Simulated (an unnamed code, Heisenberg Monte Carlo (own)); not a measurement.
# EuSi3Rh: checking a spin model with pencil and paper

Task: from a short table of exchange couplings for EuSi3Rh, derive the molecular field and what follows from it.

Main program and level: unnamed code; PBEsol with U = 6 eV on Eu f; plane-wave spin-polarised DFT, collinear, default PAW files, exchange couplings from one run's states.

## Step 1: Starting point

It takes space group I4mm (No. 107, tetragonal). The conventional cell has a = 4.211 Å, b = 4.211 Å, c = 9.885 Å, α = 90.00°, β = 90.00°, γ = 90.00°. Nearest to Eu lie 12 Si at 3.10 to 3.33 Å and 5 Rh at 3.34 to 3.44 Å. Nearest to Si lie 1 Rh at 2.38 Å and 4 Si at 2.58 Å and 4 Eu at 3.10 Å. Nearest to Si lie 2 Rh at 2.36 Å and 6 Si at 2.58 to 2.98 Å and 4 Eu at 3.17 to 3.33 Å. Rh has 5 Si at 2.36 to 2.38 Å and 5 Eu at 3.34 to 3.44 Å nearest. Farther neighbours are not listed.

As a file:

```cif
data_structure
_symmetry_space_group_name_H-M 'P 1'
_symmetry_Int_Tables_number 1
_cell_length_a 11.5401
_cell_length_b 9.8850
_cell_length_c 4.2108
_cell_angle_alpha 90.000
_cell_angle_beta 68.599
_cell_angle_gamma 31.066
_cell_volume 175.27
loop_
_atom_site_label
_atom_site_type_symbol
_atom_site_fract_x
_atom_site_fract_y
_atom_site_fract_z
_atom_site_occupancy
Eu1 Eu 0.00000 0.00260 0.00000 1
Eu2 Eu 0.50000 0.00260 0.00000 1
Si3 Si 0.00000 0.41406 0.00000 1
Si4 Si 0.50000 0.41406 0.00000 1
Si5 Si 0.50000 0.76335 0.50000 1
Si6 Si 0.00000 0.76335 0.50000 1
Si7 Si 0.00000 0.26335 0.50000 1
Si8 Si 0.50000 0.26335 0.50000 1
Rh9 Rh 0.00000 0.65464 0.00000 1
Rh10 Rh 0.50000 0.65464 0.00000 1
```

## Step 2: The couplings

Input file input.yaml:

```yaml
crystal:
  lattice:
    - [-4.21082558, 4.21082558, 9.88495708]
    - [0.0, 0.0, 9.88495708]
    - [0.0, 4.21082558, 0.0]
  atoms:
    - { symbol: Eu, position: [0.0, 0.00259522, 0.0], spin: 6.8 }
    - { symbol: Eu, position: [0.5, 0.00259522, 0.0], spin: -6.8 }
    - { symbol: Si, position: [0.0, 0.41406473, 0.0] }
    - { symbol: Si, position: [0.5, 0.41406473, 0.0] }
    - { symbol: Si, position: [0.5, 0.76334815, 0.5] }
    - { symbol: Si, position: [0.0, 0.76334815, 0.5] }
    - { symbol: Si, position: [0.0, 0.26334815, 0.5] }
    - { symbol: Si, position: [0.5, 0.26334815, 0.5] }
    - { symbol: Rh, position: [0.0, 0.65464475, 0.0] }
    - { symbol: Rh, position: [0.5, 0.65464475, 0.0] }
magnetization:
  spin_polarized: true
kpoints:
  mp_grid: { grid: [6, 12, 12] }
  band_path:
    path:
      - [0.0, 0.0, 0.0]
      - [0.5, 0.0, 0.5]
      - [0.0, 0.0, 0.5]
      - [0.0, 0.0, 0.0]
      - [0.5, 0.5, 0.0]
      - [1.0, 0.5, 0.5]
      - [0.5, 0.5, 0.5]
    npoints: 11
hamiltonian:
  xc: pbesol
  hubbard:
    sites: [{ species: Eu, l: f, u_eff: 6.0 }]
    projectors: ortho-atomic
scf:
  occupations: { method: fermi_dirac, width: 0.05 }
  lower_state_search: "off"
output:
  write_bands: true
  eigenstates:
    nscf_kmesh: { grid: [6, 12, 12] }
    top_band: c138
    exchange_couplings: { magnetic: [{ species: Eu }] }
checkpoint:
  read: ground.run
```

Started as:

```console
dft run input.yaml --threads 4 --pin off --max-ram 15360MiB --backend cpu --events-out ev --progress --plain --runs-dir out
```

Numbers of over 12 decimals in the logs are rounded to 6 here.

The program printed:

```text
[...]
k-point 1 ↑: bands = [... 42 lower, 11.5968, 11.8242, 12.8866, 13.0030, 13.3132, 14.1129, 14.1983, 14.3648, ... 14 higher]
  k-point 2 ↑: bands = [... 42 lower, 11.8672, 12.1345, 12.4755, 13.0355, 13.2352, 13.4620, 13.9734, 14.2696, ... 14 higher]
  k-point 99 ↓: bands = [... 42 lower, 11.2576, 11.3261, 11.3261, 11.4040, 11.4478, 14.6431, 14.9019, 16.6742, ... 14 higher]
Occupation matrices written to <dir>
[key lines of the parts left out:]
SCF converged after 3 iterations
Magnetization: -0.0000 μB (46.0000 up, 46.0000 down)
Free energy (F): -33742.120914 eV
Fermi energy:    12.622353 eV
```

It took 90 min on 4 threads of Arm Neoverse V1, shared host; peak memory 10 GiB; 5.9 h of CPU time.

This run about the antiferromagnetic state, at constrained moments, gave the couplings below. The convention is E = −Σ J_ij e_i·e_j over ordered pairs of unit vectors, so every pair counts twice and J > 0 favours parallel moments. The Eu atoms that carry the moments see the same couplings, so one of them stands for all; s is +1 for neighbours whose moment is parallel in this state and −1 for opposed ones.

| distance (Å) | neighbours z | s | J (meV) |
| --- | --- | --- | --- |
| 4.21 | 4 | +1 | 0.175 |
| 5.77 | 8 | -1 | -0.0797 |
| 5.96 | 4 | +1 | 0.0877 |
| 8.29 | 16 | -1 | -0.107 |
| 8.42 | 4 | +1 | 0.0263 |
| 9.42 | 8 | +1 | -0.0239 |
| 9.88 | 2 | +1 | 0.17 |
| 10.21 | 8 | -1 | -0.0229 |
| 10.74 | 8 | +1 | 0.0262 |

Shells beyond 10.74 Å are left out: from this cut on the running sum stays, over the next shells, within 2.5 % of the sum out to 11.8 Å, so closeness to the program's value is partly built in; the exercise shows the formula.

## Step 3: Mean-field temperature

In mean field each spin sees h = 2 J₀ m along its own direction, with J₀ = Σ z s J (the 2 comes from counting each pair twice). For classical unit spins m = coth x − 1/x with x = h/k_BT, which is x/3 for small x, so order sets in at k_BT = 2 J₀/3.

| distance (Å) | z × s × J | term (meV) | running J₀ (meV) | 2 J₀/3k_B (K) |
| --- | --- | --- | --- | --- |
| 4.21 | 4 × (+1) × (0.175) | 0.7 | 0.7 | 5.42 |
| 5.77 | 8 × (-1) × (-0.0797) | 0.638 | 1.34 | 10.3 |
| 5.96 | 4 × (+1) × (0.0877) | 0.351 | 1.69 | 13.1 |
| 8.29 | 16 × (-1) × (-0.107) | 1.71 | 3.40 | 26.3 |
| 8.42 | 4 × (+1) × (0.0263) | 0.105 | 3.51 | 27.1 |
| 9.42 | 8 × (+1) × (-0.0239) | -0.191 | 3.31 | 25.6 |
| 9.88 | 2 × (+1) × (0.17) | 0.34 | 3.65 | 28.3 |
| 10.21 | 8 × (-1) × (-0.0229) | 0.183 | 3.84 | 29.7 |
| 10.74 | 8 × (+1) × (0.0262) | 0.210 | 4.05 | 31.3 |

With k_B = 0.08617 meV/K: T = 2 × 4.047 / (3 × 0.08617) = 31.3 K. The program, summing all shells, gives 31.2 K.

## Step 4: Energies of other orders

The energy of a collinear order is −Σ z s J a spin, with the signs s of that order. Summed by program over every pair out to 11.8 Å, against the free energies of self-consistent runs at a smearing of 0.05 eV (meV a magnetic atom, above «antiferro q=(1/2,1/2,1/2) +−»; q in fractions of the reciprocal vectors of the smallest cell):

| typed order | from the couplings | self-consistent | largest moment (μB) |
| --- | --- | --- | --- |
| antiferro q=(0,0,1/2) +− | 3.93 | 3.41 | 6.84 |
| antiferro q=(0,1/2,0) +− | 4.59 | 4.01 | 6.84 |
| ferro + | 4.98 | 4.15 | 6.83 |

## Step 5: What came out

| Item | Value |
| --- | --- |
| J₀ from the table | 4.05 meV |
| mean-field temperature by hand | 31.3 K |
| mean-field temperature of the program | 31.2 K |

**Reading.** The table gives J₀ = 4.05 meV and a mean-field temperature of 31.3 K, 0.31 % from the program's value. Summed by distance, the neighbours at 8.29 Å support the order most, with 1.71 meV. The couplings miss the energies of the other orders by up to 20 %; leaving out the last 1 Å of pairs moves the sums by up to 0.0870 meV. Fluctuations lower the estimate: 27.1 K by Tyablikov, 27.5 K by Monte Carlo (own code), smoothed heat-capacity peak and 30.3 K by its susceptibility peak, against 31.2 K in mean field.

**Limits.** This exercise is set only for crystals whose listed pairs give the program's mean-field value within 4 %, so that agreement is no test of the method. Temperatures are for classical spins of fixed length. Couplings of f moments are uncertain: rigid ones can be several times the constrained ones, and both can miss. The cell is a computed entry of a database, at its computed volume; whether it is the phase that this substance takes at low temperature was not checked, so the results belong to this structure alone. Left out of this account: 1 finished coupling run of this series (step bands), which gave couplings out of scale with the energies of the orders (rigid moments, up to 120 K in mean field); the ranges given do not cover them. The program's own search for lower states was off in the run that this rests on. The 4f shell is half filled, so it carries no orbital moment to first order.

[Logs and program files are shortened in this print: banners, set-up blocks, solver, clock and traceback lines can be left out without a mark of their own.]

[Logs are printed without paths, hosts, clocks, repeated set-up lines and the standing remarks that a program may print on its own settings, such as how far it seeks lower states.]

[Hosts, paths, dates, database ids (printed as entryN), source tags and the programs' standing remarks are cut or masked in the printed files.]

[Where a cell is said to come from a database of computed structures, the database is the Materials Project.]
